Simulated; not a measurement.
# Starting-point dependence of the GW gap of Selenium (P3_121, 3 atoms a cell), part 2 of 2

One-shot GW is not self-consistent; how far does the start matter for Selenium (P3_121, 3 atoms a cell)?

G0W0 on several functionals, plane waves, PAW. Known limits of the many-body steps: not at the basis limit; no spin-orbit coupling; coarse k mesh.

So far. Step 4 (G0W0 on PBE): Against the run with 6×6×4 mesh, 185 empty bands, screening to 100 eV, PAW set soft_1 files on PBEsol, the gap moves by +0.04 eV, while the start moved by +0.05 eV. Step 5 (G0W0 on r2SCAN): Against the run with 6×6×4 mesh, 185 empty bands, screening to 100 eV, PAW set soft_1 files on PBE, the gap moves by +0.18 eV, while the start moved by +0.25 eV.

In doubt: masses and optical values from hybrid runs of this build are listed as unsure (steps 6, 7, 8), which bears on the screening that GW takes from such a start.

## (6) G0W0 on HSE06

This step: G0W0 on HSE06, plane waves, PAW; PAW set soft_1.

Input file input.yaml:

```yaml
crystal:
  lattice:
    - [4.3662, 0.0, 0.0]
    - [-2.1831, 3.781240118, 0.0]
    - [0.0, 0.0, 4.9536]
  atoms:
    - { symbol: Se, position: [0.2254, 0.0, 0.3333333333] }
    - { symbol: Se, position: [0.0, 0.2254, 0.6666666667] }
    - { symbol: Se, position: [0.7746, 0.7746, 0.0] }
kpoints:
  mp_grid: { grid: [6, 6, 4] }
hamiltonian:
  xc: hse06
  pseudopotentials: { kind: paw, paw: { folder: soft_1 } }
scf:
  occupations: { method: fixed }
gw:
  n_empty_bands: 185
  ecut_chi: 100
  qp_bands: [v2, c2]
  qp_kpoints: band_edges
  screening: { model: contour_deformation }
```

Command:

```
> dft run input.yaml --threads 2 --pin off --max-ram 92160MiB --backend cuda --events-out ev --progress --plain --runs-dir out --devices 1 --max-vram 13GiB
```

Numbers of over 12 decimals in the logs are rounded to 6 here.

The program printed:

```text
GPUs: using 1 of 1 available (devices: 1).
[...]
davidson cushion auto → on  (no smearing: the cushion is to keep the highest requested band from converging to the state above it; pin scf.eigensolver.cushion to override)
[...]
GPU FFT provider: cuFFT
GPU libraries: cuBLAS 13.8.2, cuFFT 12.4.0, cuSOLVER 12.3.4
Crystal: 3 atoms, lattice volume = 81.782 Å³
Basis set: ecut = 420 eV, 1583 PW (Γ)
[...]
1    25      8.2823    -9.4829    -3.6015   -13.2382  0.7809     8.4364     8.4361  root
     1    26      8.3522   -10.3366    -3.6077   -14.1456  0.7701     8.5541     8.5535  root
[...]
23    23      5.7812   -17.6049     1.4166   -16.0541  0.7703     5.6468     5.6470  root
    23    24      5.7812   -17.6049     1.4166   -16.0541  0.7703     5.6468     5.6470  root
    23    25      7.8463   -10.9215    -3.4466   -14.5981  0.7785     8.0770     8.0763  root
    23    26      9.6425   -10.3635    -3.9055   -14.4688  0.7557     9.8433     9.8423  root
[key lines of the parts left out:]
Free energy (F): -16411.439940 eV
Fermi energy:    6.067151 eV
```

Wall time 1.8 min (1 × NVIDIA H100 80GB HBM3 (shared by 6 runs) with 2 threads of AMD EPYC 7R13 (Zen 3), shared host); peak memory 1.8 GiB.

This step gave:

* bands summed: 209
* RPA ε∞ on this mesh (eigenvalues): 6.142, 6.142, 9.309
* plane waves in the screening matrix: 201
* G0W0 gap on the mesh: 2.140 eV
* k of the valence top: 0, -0.5, -0.5
* k of the conduction bottom: 0.3333, 0.3333, -0.5
* starting gap on the mesh: 1.779 eV
* least direct G0W0 gap on the computed points: 2.429 eV

Against the run with 6×6×4 mesh, 185 empty bands, screening to 100 eV, PAW set soft_1 files on r2SCAN, the gap moves by +0.26 eV, while the start moved by +0.51 eV.

## (7) G0W0 on PBE0

This step: G0W0 on PBE0, plane waves, PAW; PAW set soft_1.

input.yaml, as its differences from that of step 6:

```diff
@@ -12,3 +12,3 @@
 hamiltonian:
-  xc: hse06
+  xc: pbe0
   pseudopotentials: { kind: paw, paw: { folder: soft_1 } }
```

The program printed:

```text
GPUs: using 1 of 1 available (devices: 1).
[...]
GPU FFT provider: cuFFT
GPU libraries: cuBLAS 13.8.2, cuFFT 12.4.0, cuSOLVER 12.3.4
Crystal: 3 atoms, lattice volume = 81.782 Å³
Basis set: ecut = 420 eV, 1583 PW (Γ)
Bands: 29, of which v1, the nominal top of the filled ones, is band 24 counted from 1 (23 counted from 0)
Symmetry: 6 space group operations
[...]
k-points: 24 of 144 (time reversal used)
[...]
1    25      8.6244    -9.4349    -3.5023   -12.8569  0.7985     8.5442     8.5441  root
     1    26      8.7124   -10.3056    -3.5032   -13.7663  0.7891     8.6700     8.6700  root
[...]
23    23      5.4439   -17.6350     1.3383   -16.3967  0.7888     5.5439     5.5440  root
    23    24      5.4439   -17.6350     1.3383   -16.3967  0.7888     5.5439     5.5440  root
    23    25      8.1628   -10.8810    -3.3686   -14.2678  0.7966     8.1809     8.1809  root
    23    26     10.0007   -10.3355    -3.7755   -14.0934  0.7782     9.9832     9.9832  root
[key lines of the parts left out:]
Free energy (F): -16411.238771 eV
Fermi energy:    5.735721 eV
```

It took 1.7 min on 1 × NVIDIA H100 80GB HBM3 (shared by 6 runs) with 2 threads; peak memory 1.8 GiB; 2.1 min of CPU time.

Numbers from this step:

| Quantity | Value |
| --- | --- |
| bands summed | 209 |
| RPA ε∞ on this mesh (eigenvalues) | 5.365, 5.365, 8.014 |
| plane waves in the screening matrix | 201 |
| G0W0 gap on the mesh | 2.339 eV |
| k of the valence top | 0, -0.5, -0.5 |
| k of the conduction bottom | 0.3333, 0.3333, -0.5 |
| starting gap on the mesh | 2.427 eV |
| least direct G0W0 gap on the computed points | 2.637 eV |

Against the run with 6×6×4 mesh, 185 empty bands, screening to 100 eV, PAW set soft_1 files on HSE06, the gap moves by +0.20 eV, while the start moved by +0.65 eV.

## (8) G0W0 on Hartree-Fock

This step: G0W0 on Hartree-Fock, plane waves, PAW; PAW set soft_1.

input.yaml, as its differences from that of step 7:

```diff
@@ -12,3 +12,3 @@
 hamiltonian:
-  xc: pbe0
+  xc: hf
   pseudopotentials: { kind: paw, paw: { folder: soft_1 } }
```

The program printed:

```text
GPUs: using 1 of 1 available (devices: 1).
[...]
GPU FFT provider: cuFFT
GPU libraries: cuBLAS 13.8.2, cuFFT 12.4.0, cuSOLVER 12.3.4
Crystal: 3 atoms, lattice volume = 81.782 Å³
Basis set: ecut = 420 eV, 1583 PW (Γ)
Bands: 29, of which v1, the nominal top of the filled ones, is band 24 counted from 1 (23 counted from 0)
Symmetry: 6 space group operations
[...]
k-points: 24 of 144 (time reversal used)
[...]
1    25     12.3501    -8.2686    -2.7985    -8.2822  0.8822     9.5895     9.5652  root
     1    26     12.4219    -9.3948    -2.7414    -9.4079  0.8781     9.7173     9.6937  root
[...]
23    23      3.8435   -17.9878     1.1395   -17.9640  0.8760     4.9551     4.9592  root
    23    24      3.8435   -17.9878     1.1395   -17.9640  0.8760     4.9551     4.9592  root
    23    25     11.9805    -9.9693    -2.7865    -9.9979  0.8797     9.2455     9.2225  root
    23    26     14.0444    -9.3216    -2.9033    -9.3387  0.8735    11.1881    11.1582  root
[key lines of the parts left out:]
Free energy (F): -16288.273929 eV
Fermi energy:    4.309254 eV
```

It took 88 s on 1 × NVIDIA H100 80GB HBM3 (shared by 6 runs) with 2 threads; peak memory 1.8 GiB; 1.8 min of CPU time.

This step gave:

```
bands summed                                 : 209
RPA ε∞ on this mesh (eigenvalues)            : 2.775, 2.775, 3.633
plane waves in the screening matrix          : 201
G0W0 gap on the mesh                         : 3.879 eV
k of the valence top                         : 0, -0.5, -0.5
k of the conduction bottom                   : 0, 0, -0.5
starting gap on the mesh                     : 7.632 eV
least direct G0W0 gap on the computed points : 4.263 eV
```

Against the run with 6×6×4 mesh, 185 empty bands, screening to 100 eV, PAW set soft_1 files on PBE0, the gap moves by +1.54 eV, while the start moved by +5.20 eV.

## (9) The starts together

All on the 6×6×4 mesh with 185 empty bands and screening to 100 eV. Times are wall times on 1 × NVIDIA H100 80GB HBM3 (shared by 6 runs) with 2 threads of AMD EPYC 7R13 (Zen 3), shared host, good to a factor of about two.

```csv
start,starting gap (eV),shift (eV),G0W0 gap (eV),RPA ε∞ (harmonic mean),"Z (valence, conduction)",time
LDA,0.92,+0.70,1.62,11.30,"0.74, 0.74",66 s
PBEsol,0.97,+0.69,1.66,10.85,"0.74, 0.74",54 s
PBE,1.02,+0.68,1.70,10.28,"0.74, 0.74",33 s
r2SCAN,1.27,+0.61,1.88,8.61,"0.75, 0.76",52 s
HSE06,1.78,+0.36,2.14,6.93,"0.77, 0.78",1.8 min
PBE0,2.43,−0.09,2.34,6.03,"0.79, 0.80",1.7 min
Hartree-Fock,7.63,−3.75,3.88,3.01,"0.88, 0.88",88 s
```

How the two edges are built up, in eV (the quasiparticle level is the starting level plus Σx plus Σc less Vxc):

```csv
run,edge,start,Σx,Σc,Vxc,Z,QP
LDA,valence top,6.23,-17.25,1.15,-15.95,0.74,6.08
LDA,conduction bottom,7.15,-11.40,-3.48,-15.44,0.74,7.70
PBEsol,valence top,6.41,-17.23,1.21,-15.71,0.74,6.10
PBEsol,conduction bottom,7.38,-11.33,-3.44,-15.16,0.74,7.76
PBE,valence top,6.53,-17.31,1.26,-15.67,0.74,6.15
PBE,conduction bottom,7.55,-11.33,-3.43,-15.06,0.74,7.85
r2SCAN,valence top,6.27,-17.42,1.26,-15.97,0.75,6.08
r2SCAN,conduction bottom,7.54,-11.27,-3.48,-15.17,0.76,7.96
```

## (10) Results

```json
{
  "G0W0@LDA": "1.62 eV (start 0.92 eV)",
  "G0W0@PBEsol": "1.66 eV (start 0.97 eV)",
  "G0W0@PBE": "1.70 eV (start 1.02 eV)",
  "G0W0@r2SCAN": "1.88 eV (start 1.27 eV)",
  "G0W0@HSE06": "2.14 eV (start 1.78 eV)",
  "G0W0@PBE0": "2.34 eV (start 2.43 eV)",
  "G0W0@Hartree-Fock": "3.88 eV (start 7.63 eV)",
  "known limits": "not at the basis limit; no spin-orbit coupling; coarse k mesh"
}
```

In words: The starting gaps span 6.71 eV and the G0W0 gaps 2.25 eV. Between LDA and Hartree-Fock, 2.25 eV of the 6.71 eV survives, 34 %. Hartree-Fock screens less than LDA (ε∞ 3.01 against 11.30). On PBE0 and Hartree-Fock the correction is negative: that start lies above its own G0W0 value. The smallest correction, −0.09 eV, is on PBE0, the start nearest to reproducing itself. Bands and cutoff are finite, so the gap is not at the basis limit. The miss can reach some tenths of an eV and take either sign; the mesh is an error of its own. The 6×6×4 mesh is coarse for this cell (its supercell is 20 Å along the shortest edge). The RPA ε∞ on it, from the LDA start, is 10.11 and 14.75; such meshes misread the long-range screening, most where the gap is narrow. The program warns that the mesh is coarse for exact exchange, which bears on the hybrid start's gap. The many-body steps are scalar-relativistic: spin-orbit coupling is not in them.

[Paths, hosts, dates, memory and timing lines, banners, echoed tables and standing remarks are left out of the program output.]

[Logs are printed without paths, hosts, clocks, repeated set-up lines and the standing remarks that a program may print on its own settings, such as how far it seeks lower states.]

[Runs of the session that timed out or met a known fault of the program may be left out.]

[Cells called generated may have been cut or substituted from an entry of the Crystallography Open Database or the Materials Project.]

[Hosts, paths, dates, database ids (printed as entryN), source tags and the programs' standing remarks are cut or masked in the printed files.]
